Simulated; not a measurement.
## TiO2 (Anatase): what the settings do to the optical spectrum

How far do the settings move the optical read-outs of TiO2 (Anatase)?

Method: DFT, PBE, plane-wave PAW, default files, scalar-relativistic, independent-particle optical response without local fields.

## 1. Set-up

It takes space group I4_1/amd (No. 141, tetragonal). Conventional cell: a = 3.784 Å, b = 3.784 Å, c = 9.515 Å, α = 90.00°, β = 90.00°, γ = 90.00°. Nearest to Ti lie 6 O at 1.93 to 1.98 Å. Nearest to O lie 3 Ti at 1.93 to 1.98 Å. Farther neighbours and most contacts between anions are not listed.

## 2. Spectrum

The spectrum is a sum over vertical transitions between filled and empty bands at the fixed density, so many empty bands are needed.

input.yaml reads:

```yaml
crystal:
  lattice:
    - [-1.8921, 1.8921, 4.7573]
    - [1.8921, -1.8921, 4.7573]
    - [1.8921, 1.8921, -4.7573]
  atoms:
    - { symbol: Ti, position: [0.75, 0.25, 0.5] }
    - { symbol: Ti, position: [0.0, 0.0, 0.0] }
    - { symbol: O, position: [0.7919, 0.7919, 0.0] }
    - { symbol: O, position: [0.5419, 0.0419, 0.5] }
    - { symbol: O, position: [0.9581, 0.4581, 0.5] }
    - { symbol: O, position: [0.2081, 0.2081, 0.0] }
kpoints:
  mp_grid: { grid: [9, 9, 9] }
scf:
  occupations: { method: fixed }
hamiltonian:
  xc: pbe
  pseudopotentials: { kind: paw }
output:
  optics:
    e_range: [0, 14]
    de: 0.05
    sigma: 0.1
    nscf_kmesh: { grid: [8, 8, 8] }
    bands: { spectra_wanted_up_to: 14 }
```

On the command line:

```sh
> dft run input.yaml --threads 4 --pin off --max-ram 8192MiB --backend cpu --events-out ev --progress --plain --runs-dir out
```

Numbers of over 12 decimals in the logs are rounded to 6 here.

What it wrote:

```text
[...]
Crystal: 6 atoms, lattice volume = 68.125 Å³
Basis set: ecut = 420 eV, 1315 PW (Γ), FFT grids on a1+a3, a2+a3, a3
Bands: 30, of which v1, the nominal top of the filled ones, is band 24 counted from 1 (23 counted from 0)
[...]
Space group: I41/amd (ITA 141), of the structure as read, at distance tolerance 4.1e-5 Å
k-points: 75 of 729
[...]
preconditioner: auto → none  [insulator: Δε(μ)=2.135 eV  Ē_g=9.667 eV  n_scr=14 (ndim 8)  ℏωp=25.4 eV  f_vac=0.102  ε∞_Penn≈7.9]
[...]
SCF 1 converged in 9 iterations: F = -7277.470898 eV  dr2 = 1.08e-13
[...]
SCF converged after 9 iterations
Free energy (F): -7277.470898 eV
[...]
Fermi energy:    7.337334 eV
[...]
(head of the table of spectra)
# eps_inf(xx yy zz) = 6.925555 6.925555 6.561554
# eps_inf_bands = all
# eps_inf_summed_bands(xx yy zz) = 6.714481 6.714481 6.357097
# eps_inf_completed(xx yy zz) = 6.925555 6.925555 6.561554
# k_sum = mesh_cells
# eps2_relative_error = 0.0006
# eps_inf_relative_error = 0.0037
# f_sum_n_eff(xx yy zz) = 22.865190 22.865190 23.146077 of n_electrons = 48.000000
# f_sum_n_eff_momentum_only(xx yy zz) = 19.490329 19.490329 19.601354
# n_bands = 47
# n_bands_set_by = photon_energy
# valid_up_to_ev = 20.806854
# evaluated_top_ev = 80.450000
# all_electron_strengths = true
# band_completion = completed
# lanczos_steps = 15
# wanted_up_to_ev = 14.000000
# change_inside_cells = 0.0048 (estimated)
```

Run time: 30 s. Hardware: 4 threads of Arm Neoverse V1, shared host; peak memory 1.2 GiB.

Read-outs, printed or worked out from the files:

```
electronic dielectric constant ε∞, mean over x, y and z (by symmetry where fewer were run)                                                          : 6.804
absorption onset, first axis (α over 10⁴ cm⁻¹, or the direct gap if that lies higher)                                                               : 2.463 eV
main peak of Im epsilon, first axis                                                                                                                 : 4.179 eV
photocurrent from vertical transitions in a film 500 nm thick on a perfect mirror (two passes), AM1.5G, no front reflection, all carriers collected : 6.647 mA/cm²
least direct gap on the mesh                                                                                                                        : 2.463 eV
bands summed                                                                                                                                        : 47
spectra valid up to                                                                                                                                 : 20.81 eV
program's estimate of the k-sum error in Im epsilon                                                                                                 : 0.06 %
electrons in the f-sum                                                                                                                              : 22.87
```

The Im ε has structure finer than the step of the table below, so its rows give means over 0.25 eV, whole bins alone (the curve runs from 0 to 11.4 eV). Peaks (eV: height): E ∥ x or y 3.750: 11.1, 4.950: 9.50, 6.950: 8.20, 9.150: 3.65; E ∥ z 3.400: 11.9, 4.250: 12.1, 5.900: 5.16, 7.300: 14.4, 9.050: 6.23.

The Im ε by photon energy; means over each step:

| photon energy (eV) | E ∥ x or y | E ∥ z |
| --- | --- | --- |
| 2.00 | 0 | 0 |
| 2.25 | 0.0203 | 1.7e-5 |
| 2.50 | 1.20 | 0.00307 |
| 2.75 | 2.86 | 0.0270 |
| 3.00 | 3.12 | 0.282 |
| 3.25 | 4.07 | 6.84 |
| 3.50 | 6.53 | 9.82 |
| 3.75 | 10.6 | 6.80 |
| 4.00 | 10.2 | 6.85 |
| 4.25 | 10.1 | 10.8 |
| 4.50 | 7.70 | 6.71 |
| 4.75 | 8.71 | 5.04 |
| 5.00 | 9.35 | 3.40 |
| 5.25 | 8.31 | 3.27 |
| 5.50 | 5.56 | 3.32 |
| 5.75 | 3.85 | 4.17 |
| 6.00 | 3.82 | 4.34 |
| 6.25 | 4.16 | 2.93 |
| 6.50 | 5.02 | 5.41 |
| 6.75 | 6.25 | 6.97 |
| 7.00 | 7.57 | 8.13 |
| 7.25 | 6.40 | 13.3 |
| 7.50 | 5.48 | 13.7 |
| 7.75 | 5.41 | 10.1 |
| 8.00 | 4.58 | 7.31 |
| 8.25 | 3.48 | 5.53 |
| 8.50 | 2.21 | 3.30 |
| 8.75 | 2.19 | 4.36 |
| 9.00 | 2.96 | 5.98 |
| 9.25 | 3.21 | 4.60 |
| 9.50 | 2.09 | 2.95 |
| 9.75 | 1.67 | 2.03 |
| 10.00 | 1.58 | 1.53 |
| 10.25 | 1.48 | 1.23 |
| 10.50 | 1.33 | 0.979 |
| 10.75 | 1.30 | 0.673 |
| 11.00 | 1.22 | 0.554 |
| 11.25 | 1.12 | 0.487 |

## 3. Scissors of 0.4 eV

The gap is opened by hand; the transitions move up and the static response falls.

input.yaml: that of step 2 with these lines changed.

```diff
@@ -24,2 +24,3 @@
     sigma: 0.1
+    scissors: 0.4
     nscf_kmesh: { grid: [8, 8, 8] }
```

What it wrote:

```text
[...]
Crystal: 6 atoms, lattice volume = 68.125 Å³
Basis set: ecut = 420 eV, 1315 PW (Γ), FFT grids on a1+a3, a2+a3, a3
Bands: 30, of which v1, the nominal top of the filled ones, is band 24 counted from 1 (23 counted from 0)
[...]
k-points: 75 of 729
[...]
SCF 1 converged in 9 iterations: F = -7277.470898 eV  dr2 = 1.08e-13
[...]
SCF converged after 9 iterations
Free energy (F): -7277.470898 eV
[...]
Fermi energy:    7.337334 eV
[...]
(head of the table of spectra)
# eps_inf(xx yy zz) = 6.511407 6.511407 6.203794
# eps_inf_bands = all
# eps_inf_summed_bands(xx yy zz) = 6.284503 6.284503 5.983602
# eps_inf_completed(xx yy zz) = 6.511407 6.511407 6.203794
# k_sum = mesh_cells
# eps2_relative_error = 0.0006
# eps_inf_relative_error = 0.0037
# f_sum_n_eff(xx yy zz) = 22.294284 22.294284 22.599564 of n_electrons = 48.000000
# f_sum_n_eff_momentum_only(xx yy zz) = 18.997516 18.997516 19.134810
# n_bands = 46
# n_bands_set_by = photon_energy
# valid_up_to_ev = 20.011865
# evaluated_top_ev = 79.850000
# all_electron_strengths = true
# band_completion = completed
# lanczos_steps = 21
# wanted_up_to_ev = 14.000000
# change_inside_cells = 0.0050 (estimated)
```

Wall time 33 s (4 threads); peak memory 1.2 GiB; 2.1 min of CPU time.

Read-outs, printed or worked out from the files:

| Quantity | Value |
| --- | --- |
| electronic dielectric constant ε∞, mean over x, y and z (by symmetry where fewer were run) | 6.409 |
| absorption onset, first axis (α over 10⁴ cm⁻¹, or the direct gap if that lies higher) | 2.863 eV |
| main peak of Im epsilon, first axis | 4.579 eV |
| photocurrent from vertical transitions in a film 500 nm thick on a perfect mirror (two passes), AM1.5G, no front reflection, all carriers collected | 2.653 mA/cm² |
| least direct gap on the mesh | 2.863 eV |
| bands summed | 46 |
| spectra valid up to | 20.01 eV |
| electrons in the f-sum | 22.29 |

The Im ε, E ∥ x or y has structure finer than the step of the table below, so its rows give means over 0.5 eV, whole bins alone (the curve runs from 0 to 11.4 eV). Peaks (eV: height): base run 3.75: 11.1, 4.95: 9.50, 6.95: 8.20, 9.15: 3.65; scissors of 0.4 eV 4.15: 11.1, 5.35: 9.50, 7.35: 8.20, 9.55: 3.65.

The runs together, line E ∥ x or y. Table of Im ε, E ∥ x or y by photon energy; means over each step:

| photon energy (eV) | base run | scissors of 0.4 eV |
| --- | --- | --- |
| 2.0 | 5.8e-5 | 0 |
| 2.5 | 1.30 | 0.00368 |
| 3.0 | 3.21 | 1.89 |
| 3.5 | 6.98 | 3.50 |
| 4.0 | 10.6 | 8.30 |
| 4.5 | 8.29 | 10.3 |
| 5.0 | 9.15 | 8.16 |
| 5.5 | 5.70 | 8.94 |
| 6.0 | 3.82 | 4.87 |
| 6.5 | 5.00 | 3.95 |
| 7.0 | 7.18 | 5.48 |
| 7.5 | 5.66 | 7.08 |
| 8.0 | 4.57 | 5.48 |
| 8.5 | 2.42 | 4.15 |
| 9.0 | 2.95 | 2.22 |
| 9.5 | 2.19 | 3.08 |
| 10.0 | 1.58 | 1.93 |
| 10.5 | 1.35 | 1.54 |
| 11.0 | 1.22 | 1.32 |

ε∞ goes from 6.80 to 6.41, the least direct gap goes from 2.46 to 2.86 eV, the onset goes from 2.46 to 2.86 eV and the main peak goes from 4.18 to 4.58 eV, at about the same cost.

## 4. Scissors of 0.8 eV

A scissors shift moves all empty bands up rigidly, as a cheap stand-in for the quasiparticle correction.

input.yaml: that of step 3 with these lines changed.

```diff
@@ -24,3 +24,3 @@
     sigma: 0.1
-    scissors: 0.4
+    scissors: 0.8
     nscf_kmesh: { grid: [8, 8, 8] }
```

What it wrote:

```text
[...]
Crystal: 6 atoms, lattice volume = 68.125 Å³
Basis set: ecut = 420 eV, 1315 PW (Γ), FFT grids on a1+a3, a2+a3, a3
Bands: 30, of which v1, the nominal top of the filled ones, is band 24 counted from 1 (23 counted from 0)
[...]
k-points: 75 of 729
[...]
SCF 1 converged in 9 iterations: F = -7277.470898 eV  dr2 = 1.08e-13
[...]
SCF converged after 9 iterations
Free energy (F): -7277.470898 eV
[...]
Fermi energy:    7.337334 eV
[...]
(head of the table of spectra)
# eps_inf(xx yy zz) = 6.160396 6.160396 5.896247
# eps_inf_bands = all
# eps_inf_summed_bands(xx yy zz) = 5.936190 5.936190 5.678659
# eps_inf_completed(xx yy zz) = 6.160396 6.160396 5.896247
# k_sum = mesh_cells
# eps2_relative_error = 0.0006
# eps_inf_relative_error = 0.0037
# f_sum_n_eff(xx yy zz) = 22.294284 22.294284 22.599564 of n_electrons = 48.000000
# f_sum_n_eff_momentum_only(xx yy zz) = 18.997516 18.997516 19.134810
# n_bands = 46
# n_bands_set_by = photon_energy
# valid_up_to_ev = 20.411865
# evaluated_top_ev = 80.250000
# all_electron_strengths = true
# band_completion = completed
# lanczos_steps = 16
# wanted_up_to_ev = 14.000000
# change_inside_cells = 0.0049 (estimated)
```

Wall time 30 s (4 threads); peak memory 1.2 GiB.

Read-outs, printed or worked out from the files:

```
electronic dielectric constant ε∞, mean over x, y and z (by symmetry where fewer were run)                                                          : 6.072
absorption onset, first axis (α over 10⁴ cm⁻¹, or the direct gap if that lies higher)                                                               : 3.263 eV
main peak of Im epsilon, first axis                                                                                                                 : 4.979 eV
photocurrent from vertical transitions in a film 500 nm thick on a perfect mirror (two passes), AM1.5G, no front reflection, all carriers collected : 0.9050 mA/cm²
least direct gap on the mesh                                                                                                                        : 3.263 eV
spectra valid up to                                                                                                                                 : 20.41 eV
```

The runs together, line E ∥ x or y. The Im ε, E ∥ x or y by photon energy; read off at these points:

| photon energy (eV) | base run | scissors of 0.8 eV |
| --- | --- | --- |
| 2.250 | 0.00101 | 0 |
| 2.500 | 1.12 | 0 |
| 2.750 | 2.92 | 0 |
| 3.000 | 3.10 | 7.2e-5 |
| 3.250 | 4.05 | 0.560 |
| 3.500 | 6.15 | 2.85 |
| 3.750 | 11.1 | 3.05 |
| 4.000 | 9.84 | 3.67 |
| 4.200 | 11.1 | 5.07 |
| 4.250 | 10.5 | 5.48 |
| 4.500 | 7.43 | 10.8 |
| 4.550 | 7.48 | 11.1 |
| 4.750 | 8.79 | 10.1 |
| 4.950 | 9.50 | 11.1 |
| 5.000 | 9.42 | 11.1 |
| 5.250 | 8.49 | 7.58 |
| 5.500 | 5.53 | 8.55 |
| 5.750 | 3.73 | 9.50 |
| 6.000 | 3.86 | 8.90 |
| 6.250 | 4.10 | 6.09 |
| 6.500 | 5.04 | 3.85 |
| 6.750 | 6.00 | 3.87 |
| 6.950 | 8.20 | 3.80 |
| 7.000 | 7.70 | 3.90 |
| 7.250 | 6.46 | 4.96 |
| 7.500 | 5.35 | 5.56 |
| 7.750 | 5.47 | 8.20 |
| 8.000 | 4.58 | 6.59 |
| 8.250 | 3.57 | 5.56 |
| 8.500 | 2.09 | 5.52 |
| 8.750 | 2.15 | 4.91 |
| 9.000 | 2.91 | 3.73 |
| 9.150 | 3.65 | 2.97 |
| 9.250 | 3.32 | 2.27 |
| 9.500 | 2.06 | 2.07 |
| 9.750 | 1.65 | 2.72 |
| 10.000 | 1.59 | 3.61 |
| 10.250 | 1.48 | 2.22 |
| 10.500 | 1.32 | 1.69 |
| 10.750 | 1.30 | 1.60 |
| 11.000 | 1.22 | 1.51 |
| 11.250 | 1.12 | 1.36 |

ε∞ goes from 6.80 to 6.07, the least direct gap goes from 2.46 to 3.26 eV, the onset goes from 2.46 to 3.26 eV and the main peak goes from 4.18 to 4.98 eV, at about the same cost.

## 5. Scissors of 1.2 eV

input.yaml: that of step 4 with these lines changed.

```diff
@@ -24,3 +24,3 @@
     sigma: 0.1
-    scissors: 0.8
+    scissors: 1.2
     nscf_kmesh: { grid: [8, 8, 8] }
```

What it wrote:

```text
[...]
Crystal: 6 atoms, lattice volume = 68.125 Å³
Basis set: ecut = 420 eV, 1315 PW (Γ), FFT grids on a1+a3, a2+a3, a3
Bands: 30, of which v1, the nominal top of the filled ones, is band 24 counted from 1 (23 counted from 0)
[...]
k-points: 75 of 729
[...]
SCF 1 converged in 9 iterations: F = -7277.470898 eV  dr2 = 1.08e-13
[...]
SCF converged after 9 iterations
Free energy (F): -7277.470898 eV
[...]
Fermi energy:    7.337334 eV
[...]
(head of the table of spectra)
# eps_inf(xx yy zz) = 5.858243 5.858243 5.628869
# eps_inf_bands = all
# eps_inf_summed_bands(xx yy zz) = 5.616207 5.616207 5.388154
# eps_inf_completed(xx yy zz) = 5.858243 5.858243 5.628869
# k_sum = mesh_cells
# eps2_relative_error = 0.0007
# eps_inf_relative_error = 0.0037
# f_sum_n_eff(xx yy zz) = 21.699382 21.699382 21.884965 of n_electrons = 48.000000
# f_sum_n_eff_momentum_only(xx yy zz) = 18.479840 18.479840 18.545384
# n_bands = 45
# n_bands_set_by = photon_energy
# valid_up_to_ev = 20.387232
# evaluated_top_ev = 79.950000
# all_electron_strengths = true
# band_completion = completed
# lanczos_steps = 19
# wanted_up_to_ev = 14.000000
# change_inside_cells = 0.0049 (estimated)
```

Wall time 32 s (4 threads); peak memory 1.2 GiB.

Read-outs, printed or worked out from the files:

- electronic dielectric constant ε∞, mean over x, y and z (by symmetry where fewer were run): 5.782
- absorption onset, first axis (α over 10⁴ cm⁻¹, or the direct gap if that lies higher): 3.663 eV
- main peak of Im epsilon, first axis: 5.379 eV
- photocurrent from vertical transitions in a film 500 nm thick on a perfect mirror (two passes), AM1.5G, no front reflection, all carriers collected: 0.2218 mA/cm²
- least direct gap on the mesh: 3.663 eV
- bands summed: 45
- spectra valid up to: 20.39 eV
- program's estimate of the k-sum error in Im epsilon: 0.07 %
- electrons in the f-sum: 21.70

The runs together, line E ∥ x or y. Table of Im ε, E ∥ x or y by photon energy; read off at these points:

| photon energy (eV) | base run | scissors of 1.2 eV |
| --- | --- | --- |
| 2.250 | 0.00101 | 0 |
| 2.500 | 1.12 | 0 |
| 2.750 | 2.92 | 0 |
| 3.000 | 3.10 | 0 |
| 3.250 | 4.05 | 0 |
| 3.500 | 6.15 | 0.00913 |
| 3.750 | 11.1 | 1.76 |
| 4.000 | 9.84 | 2.95 |
| 4.200 | 11.1 | 3.10 |
| 4.250 | 10.5 | 3.17 |
| 4.500 | 7.43 | 4.43 |
| 4.750 | 8.79 | 7.20 |
| 4.950 | 9.50 | 11.1 |
| 5.000 | 9.42 | 11.0 |
| 5.250 | 8.49 | 9.94 |
| 5.500 | 5.53 | 9.62 |
| 5.750 | 3.73 | 7.48 |
| 6.000 | 3.86 | 8.94 |
| 6.250 | 4.10 | 9.30 |
| 6.500 | 5.04 | 7.92 |
| 6.750 | 6.00 | 4.97 |
| 6.950 | 8.20 | 3.73 |
| 7.000 | 7.70 | 3.72 |
| 7.250 | 6.46 | 3.81 |
| 7.500 | 5.35 | 4.35 |
| 7.750 | 5.47 | 5.10 |
| 8.000 | 4.58 | 6.71 |
| 8.150 | 3.85 | 8.20 |
| 8.250 | 3.57 | 7.14 |
| 8.500 | 2.09 | 6.27 |
| 8.750 | 2.15 | 5.27 |
| 9.000 | 2.91 | 5.39 |
| 9.150 | 3.65 | 4.91 |
| 9.250 | 3.32 | 4.25 |
| 9.500 | 2.06 | 3.32 |
| 9.750 | 1.65 | 2.02 |
| 10.000 | 1.59 | 2.26 |
| 10.250 | 1.48 | 3.16 |
| 10.500 | 1.32 | 2.96 |
| 10.750 | 1.30 | 1.92 |
| 11.000 | 1.22 | 1.63 |
| 11.250 | 1.12 | 1.57 |

ε∞ goes from 6.80 to 5.78, the least direct gap goes from 2.46 to 3.66 eV, the onset goes from 2.46 to 3.66 eV and the main peak goes from 4.18 to 5.38 eV, at about the same cost.

## 6. Scissors of 1.6 eV

input.yaml: that of step 5 with these lines changed.

```diff
@@ -24,3 +24,3 @@
     sigma: 0.1
-    scissors: 1.2
+    scissors: 1.6
     nscf_kmesh: { grid: [8, 8, 8] }
```

What it wrote:

```text
[...]
Crystal: 6 atoms, lattice volume = 68.125 Å³
Basis set: ecut = 420 eV, 1315 PW (Γ), FFT grids on a1+a3, a2+a3, a3
Bands: 30, of which v1, the nominal top of the filled ones, is band 24 counted from 1 (23 counted from 0)
[...]
k-points: 75 of 729
[...]
SCF 1 converged in 9 iterations: F = -7277.470898 eV  dr2 = 1.08e-13
[...]
SCF converged after 9 iterations
Free energy (F): -7277.470898 eV
[...]
Fermi energy:    7.337334 eV
[...]
(head of the table of spectra)
# eps_inf(xx yy zz) = 5.594457 5.594457 5.392544
# eps_inf_bands = all
# eps_inf_summed_bands(xx yy zz) = 5.334620 5.334620 5.132246
# eps_inf_completed(xx yy zz) = 5.594457 5.594457 5.392544
# k_sum = mesh_cells
# eps2_relative_error = 0.0007
# eps_inf_relative_error = 0.0038
# f_sum_n_eff(xx yy zz) = 21.120022 21.120022 21.225160 of n_electrons = 48.000000
# f_sum_n_eff_momentum_only(xx yy zz) = 17.942697 17.942697 17.967144
# n_bands = 44
# n_bands_set_by = photon_energy
# valid_up_to_ev = 19.595792
# evaluated_top_ev = 78.550000
# all_electron_strengths = true
# band_completion = completed
# lanczos_steps = 20
# wanted_up_to_ev = 14.000000
# change_inside_cells = 0.0049 (estimated)
```

The job ended after 32 s (4 threads; peak memory 1.2 GiB; 2.1 min of CPU time).

Read-outs, printed or worked out from the files:

* electronic dielectric constant ε∞, mean over x, y and z (by symmetry where fewer were run): 5.527
* absorption onset, first axis (α over 10⁴ cm⁻¹, or the direct gap if that lies higher): 4.063 eV
* main peak of Im epsilon, first axis: 5.779 eV
* least direct gap on the mesh: 4.063 eV
* bands summed: 44
* spectra valid up to: 19.60 eV
* electrons in the f-sum: 21.12

(Part 1 of 2 ends here.)

[Logs are printed without paths, hosts, clocks, repeated set-up lines and the standing remarks that a program may print on its own settings, such as how far it seeks lower states.]

[Hosts, paths, dates, database ids (printed as entryN), source tags and the programs' standing remarks are cut or masked in the printed files.]
